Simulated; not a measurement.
# Lattice dynamics of Sr3SnO (Pm-3m), part 2 of 2

The cell of Sr3SnO (Pm-3m) is at rest. What are its phonons? After the zone centre comes a 2×2×2 q mesh on a 8×8×8 k mesh.

DFT PBEsol, scalar-relativistic, plane waves, PAW; PAW set soft_1.

So far. Step 2 (Linear response at the zone centre): Before it was imposed, the acoustic sum rule was missed by 9.1e-5 eV/Å². Small misses are needed for a sound result but don't prove that mesh and cutoff are converged. The lowest optical mode is real, 85.5 cm⁻¹.

**3. Response at finite wavevector**

Stability and thermal properties need the whole zone. Linear response on a 2×2×2 q mesh gives force constants as far as a supercell of that size would.

File input.yaml:

```yaml
crystal:
  lattice:
    - [5.0921117867, 0.0, 0.0]
    - [0.0, 5.0921117867, 0.0]
    - [0.0, 0.0, 5.0921117867]
  atoms:
    - { symbol: Sr, position: [0.0, 0.5, 0.5] }
    - { symbol: Sr, position: [0.5, 0.0, 0.5] }
    - { symbol: Sr, position: [0.5, 0.5, 0.0] }
    - { symbol: Sn, position: [0.0, 0.0, 0.0] }
    - { symbol: O, position: [0.5, 0.5, 0.5] }
kpoints:
  mp_grid: { grid: [8, 8, 8] }
hamiltonian:
  xc: pbesol
  pseudopotentials: { kind: paw, paw: { folder: soft_1 }, xc_functional: pbe }
scf:
  occupations: { method: methfessel_paxton, width: 0.2 }
output:
  eigenvalues: true
phonons:
  method: dfpt
  qmesh: [2, 2, 2]
  temperatures: { t_max: 1000, t_step: 50 }
  qpath:
    path:
      - [[0.0, 0.0, 0.0], [0.0, 0.5, 0.0], [0.5, 0.5, 0.0], [0.0, 0.0, 0.0], [0.5, 0.5, 0.5], [0.0, 0.5, 0.0]]
      - [[0.5, 0.5, 0.5], [0.5, 0.5, 0.0]]
    npoints: 10
```

On the command line:

```bash
> dft run input.yaml --threads 4 --pin off --max-ram 10240MiB --backend cpu --events-out ev --progress --plain --runs-dir out
```

Numbers of over 12 decimals in the logs are rounded to 6 here.

What it wrote:

```text
[...]
Crystal: 5 atoms, lattice volume = 132.036 Å³
Basis set: ecut = 420 eV, 2553 PW (Γ), exchange–correlation on 72×72×72 points (8 copies of the dense FFT grid, shifted against one another)
Bands: 30, of which v1, the nominal top of the filled ones, is band 25 counted from 1 (24 counted from 0)
Symmetry: 48 space group operations
k-points: 35 of 512
[...]
SCF iter   1: F=—  HF=-16995.416579 eV  |F-HF|=—  |Δ(HF+E_count)|=         —  Δρ=1.04e-1  dr2=1.53e1  ethr=3.10e-3  ⟨swp⟩=10.3  Hψ=13861  notcnv=0
[...]
SCF iter  11: F=-16992.720488 eV  HF=-16992.720488 eV  |F-HF|=0.00e0  |Δ(HF+E_count)|=  7.28e-12  S|Δr|=    0.00e0  Δρ=7.30e-8  dr2=5.37e-12  ethr=1.00e-12  ⟨swp⟩=16.4  Hψ=8426  notcnv=0
SCF 1 converged in 11 iterations: F = -16992.720488 eV  dr2 = 5.37e-12
[...]
iter 1 solved again at ethr=1.13e-6 eV; its pass at ethr=3.10e-3 eV (dr2=5.64e-4 eV) is discarded
SCF iter   1: F=—  HF=-16992.720487 eV  |F-HF|=—  |Δ(HF+E_count)|=         —  Δρ=2.61e-6  dr2=3.29e-9  ethr=1.13e-6  ⟨swp⟩=4.5  Hψ=9257  notcnv=0
eigensolver tolerance schedule: the retry pair's looser diagonalisation over-reported the residual by 171538.56 of it (diagonalisation noise at an unbounded share of the residual, at the tolerance the schedule requests for it); recorded, not acted on — ethr = c·dr2/N_el stays at c = 1.0e-1
[...]
SCF iter   2: F=—  HF=-16992.720488 eV  |F-HF|=—  |Δ(HF+E_count)|=   4.04e-7  S|Δr|=    0.00e0  Δρ=1.25e-6  dr2=7.02e-10  ethr=6.57e-12  ⟨swp⟩=5.0  Hψ=3736  notcnv=0
[...]
SCF iter   9: F=-16992.720488 eV  HF=-16992.720488 eV  |F-HF|=1.09e-11  |Δ(HF+E_count)|=    0.00e0  S|Δr|=    0.00e0  Δρ=9.34e-8  dr2=4.31e-12  ethr=1.00e-12  ⟨swp⟩=2.4  Hψ=2149  notcnv=0
SCF 2 converged in 9 iterations: F = -16992.720488 eV  dr2 = 4.31e-12
phonons: the bands overlap, so this run is a metal and interpolates without the dipole-dipole term. If the crystal is really an insulator or semiconductor, its LO-TO splitting is missing
NSCF: frozen V_eff on 35 k-points
[...]
DFPT response loops at q = (0, 0, 0) (fractional): preconditioner auto → Kerker (q_TF=auto, 2.321 Å⁻¹) (partly filled bands, converged f_vac=0.000); β = 1.00, the filter's whole step (`scf.mixing.beta` (0.50) is not read by the response loops under this deck's `scf.mixing.preconditioner`; to damp them name `kerker` or `kerker_dos`, under which they read `scf.mixing.beta`, and type it under 1.00, their step now; both keys bind the ground state too); Broyden in place of MSR1
[...]
SCF converged after 11 iterations
[...]
Free energy (F): -16992.720488 eV
[...]
Internal energy: -16992.720923 eV  (E = F + TS)
E sigma→0 (E₀):  -16992.720597 eV
Entropy (-TS):   0.000436 eV (0.087 meV/atom)
Fermi energy:    9.436615 eV
[...]
--- Band table (eV; the first three rows and the last of 35) ---
  k-point 0: bands = [... 21 lower, 5.9771, 9.3269, 9.3269, 9.6386, 9.6386, 9.6386, 10.0568, 10.0568, ... 6 higher]
  k-point 1: bands = [... 21 lower, 5.9567, 8.5291, 9.3188, 9.3188, 9.4611, 10.0049, 10.1121, 10.4973, ... 6 higher]
  k-point 2: bands = [... 21 lower, 5.9092, 7.5666, 8.9710, 8.9710, 9.8388, 10.2648, 10.4628, 11.2097, ... 6 higher]
  k-point 34: bands = [... 21 lower, 4.4915, 8.4801, 8.4801, 8.4801, 10.3832, 10.3832, 10.3832, 12.3640, ... 6 higher]
--- Phonons (Γ-DFPT): 4 representative perturbations + reference (Σ response iterations 12) ---
  ASR residual: 9.331e-5 → 0.000e0 eV/Å²; symmetrization residual: 3.541e-6 eV/Å²
  ASR residual per site (eV/Å²): 7.33e-5 7.33e-5 7.33e-5 1.57e-5 9.33e-5
[...]
--- Phonons (arbitrary-q DFPT): 4 irreducible q on the 2×2×2 mesh ---
  q = [0.0000, 0.0000, 0.0000] (star 1, of the zone-centre solve; hermiticity 1.18e-6, symmetrization 1.60e-12): -0.00 0.00 0.00 85.45 85.45 85.45 85.47 85.47 85.47 160.42 160.42 160.42 246.74 246.74 246.74
  q = [0.0000, 0.0000, -0.5000] (star 3, 9 solved perturbations in 975 linear systems a pass and spin channel, the states on 125 of 512 k-point pairs; hermiticity 1.00e-6, symmetrization 3.78e-8): 66.79 66.79 74.31 74.31 89.46 95.98 103.90 103.90 118.73 148.71 148.71 156.91 251.09 251.09 345.85
[...]
sum rule: each row above includes the acoustic sum rule's correction from the zone centre's row sums; it moved no ω² by more than (1.26 cm⁻¹)²
  mesh force constants: q→R imaginary residual 5.02e-18; ASR residual 9.331e-5 → 0.000e0 eV/Å²; symmetrization residual 5.329e-15 eV/Å²
  interpolated dispersion: 62 rows × 15 modes
  density of states and harmonic sums: on the 12×12×12 q-mesh, interpolated from the force constants of a 2×2×2 supercell (no non-analytic term)
  largest difference from the sums on the solved wave vectors: F 8.42e-2 eV, S 1.16e-4 and C_V 3.22e-5 eV/K
  zero-point energy: 0.129997 eV/cell   skipped modes (ω ≤ 0): 3   left out of the sums: 1.16e-4 of the cell's modes: C_V's classical limit lies that fraction below 3 k_B per atom; for a crystal, a wire or a layer, F and S can be off by more, and a phonons.interpolated_qmesh denser along its periods is the remedy for the sampling
```

The job ended after 4.5 min (4 threads of Arm Neoverse V2, shared host; peak memory 1.6 GiB).

This step gave:

```
sum-rule residual before enforcement                       : 9.33e-5 eV/Å²
lowest frequency on the path                               : 0 cm⁻¹
highest frequency on the path or at a solved wavevector    : 345.9 cm⁻¹
mean frequency                                             : 139.8 cm⁻¹
Debye temperature (second moment)                          : 302 K
logarithmic mean frequency                                 : 118.8 cm⁻¹
lowest mode on the q mesh (acoustic modes at Γ apart)      : 29.8 cm⁻¹
zero-point energy per atom                                 : 26 meV
heat capacity at 300 K                                     : 23.76 J/(mol atoms K)
vibrational entropy at 300 K                               : 39.58 J/(mol atoms K)
edges of the widest gap between branches, on path and mesh : 218, 246.7 cm⁻¹
```

Frequencies (cm⁻¹) solved at each irreducible wavevector; negative means imaginary. Frequencies by wavevector, by row:

| q in reciprocal lattice units | star | mode 1 | mode 2 | mode 3 | mode 4 | mode 13 | mode 14 | mode 15 |
| --- | --- | --- | --- | --- | --- | --- | --- | --- |
| 0 0 0 | 1 | 0 | 0 | 0 | 85.5 | 246.7 | 246.7 | 246.7 |
| 0 0 -0.5 | 3 | 66.8 | 66.8 | 74.3 | 74.3 | 251.1 | 251.1 | 345.9 |
| 0 -0.5 -0.5 | 3 | 36.4 | 82.5 | 84.9 | 84.9 | 248.2 | 317 | 317 |
| -0.5 -0.5 -0.5 | 1 | 29.8 | 29.8 | 29.8 | 87.7 | 324.1 | 324.1 | 324.1 |

Interpolated from a 2×2×2 q mesh. Phonon branches along the path, in cm⁻¹:

| point | branch 1 | branch 2 | branch 3 | branch 4 | branch 12 | branch 13 | branch 14 | branch 15 |
| --- | --- | --- | --- | --- | --- | --- | --- | --- |
| Γ | 0 | 0 | 0 | 86 | 160 | 247 | 247 | 247 |
| halfway | 43 | 43 | 67 | 82 | 160 | 249 | 249 | 300 |
| X | 67 | 67 | 74 | 74 | 157 | 251 | 251 | 346 |
| halfway | 55 | 74 | 78 | 80 | 181 | 250 | 286 | 332 |
| M | 36 | 82 | 85 | 85 | 194 | 248 | 317 | 317 |
| halfway | 46 | 59 | 73 | 84 | 175 | 249 | 293 | 293 |
| Γ | 0 | 0 | 0 | 86 | 160 | 247 | 247 | 247 |
| halfway | 53 | 53 | 60 | 86 | 188 | 290 | 290 | 290 |
| R | 30 | 30 | 30 | 88 | 218 | 324 | 324 | 324 |
| halfway | 49 | 60 | 63 | 85 | 196 | 287 | 288 | 326 |
| X | 67 | 67 | 74 | 74 | 157 | 251 | 251 | 346 |
| jump to R | 30 | 30 | 30 | 88 | 218 | 324 | 324 | 324 |
| halfway | 33 | 57 | 57 | 85 | 207 | 288 | 320 | 320 |
| M | 36 | 82 | 85 | 85 | 194 | 248 | 317 | 317 |

Tetrahedra on a 12×12×12 mesh, mean over bins of 5 cm-1. Interpolated from a 2×2×2 q mesh. The phonon density of states by wavenumber; read off at these points:

| wavenumber (cm⁻¹) | phonon density of states (1/cm⁻¹/cell) |
| --- | --- |
| 2 | 2.0e-5 |
| 12 | 4.4e-4 |
| 22 | 0.00278 |
| 32 | 0.0143 |
| 38 | 0.0338 |
| 48 | 0.0639 |
| 58 | 0.0689 |
| 68 | 0.0806 |
| 72 | 0.0939 |
| 78 | 0.0654 |
| 88 | 0.323 |
| 98 | 0.0902 |
| 108 | 0.105 |
| 112 | 0.0624 |
| 122 | 0.0600 |
| 132 | 0.0951 |
| 138 | 0.102 |
| 142 | 0.0894 |
| 152 | 0.0308 |
| 162 | 0.0134 |
| 172 | 0.0224 |
| 178 | 0.0235 |
| 188 | 0.0250 |
| 198 | 0.0171 |
| 208 | 0.00897 |
| 218 | 0.00126 |
| 228 | 0 |
| 238 | 0 |
| 242 | 0 |
| 252 | 0.0811 |
| 262 | 0.0305 |
| 272 | 0.0296 |
| 282 | 0.0236 |
| 292 | 0.0271 |
| 302 | 0.0277 |
| 312 | 0.0365 |
| 318 | 0.0593 |
| 328 | 0.0185 |
| 338 | 0.00798 |
| 348 | 2.0e-5 |

The partial phonon density of states has structure finer than the step of the table below, so its rows give means over 10 cm⁻¹, whole bins alone (the curve runs from -10 to 364 cm⁻¹). Peaks (cm⁻¹: height): O 256.1: 0.0799, 272.6: 0.0637, 293.8: 0.0514, 319.7: 0.0524; Sn 86.6: 0.206; Sr 53.6: 0.0655, 65.4: 0.0679, 86.6: 0.0861, 105.4: 0.0816, 133.7: 0.0975.

Phonopy on the run's constants, 11x11x11 mesh, Gaussian sigma 2.7 cm-1. Interpolated from a 2×2×2 q mesh. The partial phonon density of states by wavenumber; means over each step; values in 1/cm⁻¹/cell:

| wavenumber (cm⁻¹) | O | Sn | Sr |
| --- | --- | --- | --- |
| 0 | 6.9e-6 | 6.0e-5 | 1.4e-4 |
| 10 | 1.3e-5 | 1.0e-4 | 2.2e-4 |
| 20 | 1.0e-4 | 8.4e-4 | 0.00188 |
| 30 | 2.0e-4 | 0.00185 | 0.0100 |
| 40 | 4.0e-4 | 0.00406 | 0.0348 |
| 50 | 7.6e-4 | 0.00896 | 0.0565 |
| 60 | 7.8e-4 | 0.0110 | 0.0587 |
| 70 | 6.7e-4 | 0.0182 | 0.0624 |
| 80 | 5.3e-4 | 0.0827 | 0.0574 |
| 90 | 5.8e-4 | 0.125 | 0.0747 |
| 100 | 2.7e-4 | 0.0328 | 0.0659 |
| 110 | 3.4e-4 | 0.0100 | 0.0715 |
| 120 | 4.6e-4 | 0.00225 | 0.0647 |
| 130 | 5.2e-4 | 0.00101 | 0.0894 |
| 140 | 4.1e-4 | 4.4e-4 | 0.0886 |
| 150 | 1.2e-4 | 5.9e-5 | 0.0483 |
| 160 | 1.9e-5 | 6.9e-5 | 0.0177 |
| 170 | 5.0e-5 | 1.0e-4 | 0.0204 |
| 180 | 7.7e-5 | 7.7e-5 | 0.0233 |
| 190 | 1.0e-4 | 3.1e-5 | 0.0237 |
| 200 | 7.4e-5 | 5.7e-6 | 0.0151 |
| 210 | 2.6e-5 | 0 | 0.00751 |
| 220 | 5.5e-7 | 0 | 0.00126 |
| 230 | 0 | 0 | 2.9e-6 |
| 240 | 0.00248 | 2.6e-6 | 8.1e-5 |
| 250 | 0.0420 | 4.7e-5 | 0.00125 |
| 260 | 0.0351 | 4.9e-5 | 9.9e-4 |
| 270 | 0.0345 | 6.9e-5 | 6.9e-4 |
| 280 | 0.0189 | 4.0e-5 | 4.9e-4 |
| 290 | 0.0282 | 7.5e-5 | 3.5e-4 |
| 300 | 0.0244 | 6.1e-5 | 4.8e-4 |
| 310 | 0.0381 | 1.1e-4 | 4.1e-4 |
| 320 | 0.0450 | 1.2e-4 | 5.2e-4 |
| 330 | 0.0182 | 3.2e-5 | 4.2e-4 |
| 340 | 0.00623 | 4.7e-6 | 2.0e-4 |
| 350 | 5.3e-4 | 0 | 2.0e-5 |

Harmonic thermodynamic functions per atom, from the density of states. Interpolated from a 2×2×2 q mesh. Thermodynamic functions, by row:

| T (K) | F_vib (meV/atom) | S (J/mol-atom/K) | C_V (J/mol-atom/K) |
| --- | --- | --- | --- |
| 0 | 26 | 0 | 0 |
| 50 | 25.02 | 5.998 | 10.63 |
| 100 | 19.24 | 15.99 | 17.9 |
| 200 | -5.25 | 30.18 | 22.49 |
| 300 | -41.69 | 39.58 | 23.76 |
| 400 | -86.45 | 46.5 | 24.26 |
| 500 | -137.6 | 51.94 | 24.5 |
| 600 | -193.8 | 56.42 | 24.63 |
| 700 | -254.3 | 60.22 | 24.71 |
| 800 | -318.4 | 63.52 | 24.77 |
| 900 | -385.8 | 66.44 | 24.8 |
| 1000 | -456.1 | 69.06 | 24.83 |

Harmonic mean-square displacement, third of the trace. Interpolated from a 2×2×2 q mesh. Mean square displacements, by row:

| T (K) | Sr1 U_eq (Å²) | Sr2 U_eq (Å²) | Sr3 U_eq (Å²) | Sn4 U_eq (Å²) | O5 U_eq (Å²) |
| --- | --- | --- | --- | --- | --- |
| 0 | 0.00212 | 0.00212 | 0.00212 | 0.00175 | 0.00392 |
| 100 | 0.00455 | 0.00455 | 0.00455 | 0.0036 | 0.00462 |
| 300 | 0.01248 | 0.01248 | 0.01248 | 0.00992 | 0.00863 |
| 600 | 0.02473 | 0.02473 | 0.02473 | 0.01966 | 0.01605 |

Symmetry leaves 4 wavevectors to solve. The lowest mode among them, the acoustic zeros apart, lies at q = (-0.5, -0.5, -0.5) and is real, 29.8 cm⁻¹.

**4. Isotope substitution, element O, natural mass 15.999 amu**

An isotope changes the mass and not the force constants, so no new electronic calculation is needed; the shifts show which modes move this element.

The same force constants with the mass of O changed from 15.999 to 17.999 u (phonopy, no LO-TO term). Both lists are sorted by frequency; levels can cross, so a row need not hold one and the same mode. Modes under 3 cm⁻¹ are left out. Isotope shifts, by row, the first 40 of 57 rows:

| q | rank | natural mass (cm⁻¹) | changed mass (cm⁻¹) |
| --- | --- | --- | --- |
| 0 0 0 | 4 | 85.45 | 85.44 |
| 0 0 0 | 5 | 85.45 | 85.44 |
| 0 0 0 | 6 | 85.45 | 85.44 |
| 0 0 0 | 7 | 85.47 | 85.47 |
| 0 0 0 | 8 | 85.47 | 85.47 |
| 0 0 0 | 9 | 85.47 | 85.47 |
| 0 0 0 | 10 | 160.4 | 160.4 |
| 0 0 0 | 11 | 160.4 | 160.4 |
| 0 0 0 | 12 | 160.4 | 160.4 |
| 0 0 0 | 13 | 246.7 | 233.3 |
| 0 0 0 | 14 | 246.7 | 233.3 |
| 0 0 0 | 15 | 246.7 | 233.3 |
| 0 0 -0.5 | 1 | 66.79 | 66.7 |
| 0 0 -0.5 | 2 | 66.79 | 66.7 |
| 0 0 -0.5 | 3 | 74.31 | 74.31 |
| 0 0 -0.5 | 4 | 74.31 | 74.31 |
| 0 0 -0.5 | 5 | 89.46 | 89.46 |
| 0 0 -0.5 | 6 | 95.98 | 95.98 |
| 0 0 -0.5 | 7 | 103.9 | 103.9 |
| 0 0 -0.5 | 8 | 103.9 | 103.9 |
| 0 0 -0.5 | 9 | 118.7 | 118.4 |
| 0 0 -0.5 | 10 | 148.7 | 148.7 |
| 0 0 -0.5 | 11 | 148.7 | 148.7 |
| 0 0 -0.5 | 12 | 156.9 | 156.9 |
| 0 0 -0.5 | 13 | 251.1 | 237.1 |
| 0 0 -0.5 | 14 | 251.1 | 237.1 |
| 0 0 -0.5 | 15 | 345.9 | 326.9 |
| 0 -0.5 -0.5 | 1 | 36.4 | 36.4 |
| 0 -0.5 -0.5 | 2 | 82.47 | 82.47 |
| 0 -0.5 -0.5 | 3 | 84.93 | 84.88 |
| 0 -0.5 -0.5 | 4 | 84.93 | 84.88 |
| 0 -0.5 -0.5 | 5 | 96.9 | 96.9 |
| 0 -0.5 -0.5 | 6 | 96.9 | 96.9 |
| 0 -0.5 -0.5 | 7 | 101.8 | 101.8 |
| 0 -0.5 -0.5 | 8 | 101.8 | 101.8 |
| 0 -0.5 -0.5 | 9 | 103.2 | 103.2 |
| 0 -0.5 -0.5 | 10 | 131.2 | 130.9 |
| 0 -0.5 -0.5 | 11 | 150.3 | 150.3 |
| 0 -0.5 -0.5 | 12 | 194.1 | 194.1 |
| 0 -0.5 -0.5 | 13 | 248.2 | 234.5 |

A mode of this element alone would shift by -5.72 %. The highest zone-centre frequency without the field goes from 246.7 to 233.3 cm⁻¹ (-5.5 %). The product of the frequency ratios over all optical modes at Γ is 0.845; the product rule, (m/m′)^(3k/2) (M′/M)^(3/2) with k = 1 such atoms and M the mass of the cell, gives 0.844.

**5. Isotope substitution, element Sn, natural mass 118.71 amu**

The same for Sn, from 118.71 to 123.91 u.

A mode of this element alone would shift by -2.12 %. The highest zone-centre frequency without the field goes from 246.7 to 246.7 cm⁻¹ (-0.0 %). The product of the frequency ratios over all optical modes at Γ is 0.956; the product rule, (m/m′)^(3k/2) (M′/M)^(3/2) with k = 1 such atoms and M the mass of the cell, gives 0.956.

**6. Another isotope, element Sr, natural mass 87.62 amu**

The same for Sr, from 87.62 to 85.91 u.

A mode of this element alone would shift by +0.99 %. The highest zone-centre frequency without the field goes from 246.7 to 246.8 cm⁻¹ (+0.0 %). The product of the frequency ratios over all optical modes at Γ is 1.072; the product rule, (m/m′)^(3k/2) (M′/M)^(3/2) with k = 3 such atoms and M the mass of the cell, gives 1.072.

**7. Summary of results**

- space group (within 0.01 Å): Pm-3m
- volume per atom: 26.4 Å³
- electronic character: no gap on this mesh
- highest optical mode at the zone centre (no LO-TO term): 247 cm⁻¹
- lowest optical zone-centre mode: 85.5 cm⁻¹
- lowest mode on the q mesh (acoustic modes at Γ apart): 29.8 cm⁻¹
- highest frequency on the path or at a solved wavevector: 346 cm⁻¹
- zero-point energy per atom: 26 meV
- heat capacity at 300 K: 23.8 J/(mol atoms K)
- vibrational entropy at 300 K: 39.6 J/(mol atoms K)
- Debye temperature (second moment): 302 K
- imaginary modes on the 2×2×2 q mesh: none

In words: The structure is a minimum as far as tested: no mode is imaginary at the 4 irreducible wavevectors of the 2×2×2 mesh, and the softest away from the acoustic zeros lies at 30 cm⁻¹. The optical modes at Γ span 85 to 247 cm⁻¹. The highest mode in this list at Γ, 246.7 cm⁻¹, is mostly motion of O (96 % of the kinetic energy). On the path and the mesh, the widest gap between branches runs from 218 to 247 cm⁻¹. With no gap, or one that is small against the smearing, the frequencies hang on the k mesh and the smearing, most of all near Kohn anomalies. Spin-orbit coupling is left out, which can matter for the heavy elements here. The PAW files were made for PBE and serve the other functionals too. These are harmonic frequencies at zero temperature: anharmonic shifts, linewidths and thermal expansion are left out.

[Logs are printed without paths, hosts, clocks, repeated set-up lines and the standing remarks that a program may print on its own settings, such as how far it seeks lower states.]

[Hosts, paths, dates, database ids (printed as entryN), source tags and the programs' standing remarks are cut or masked in the printed files.]
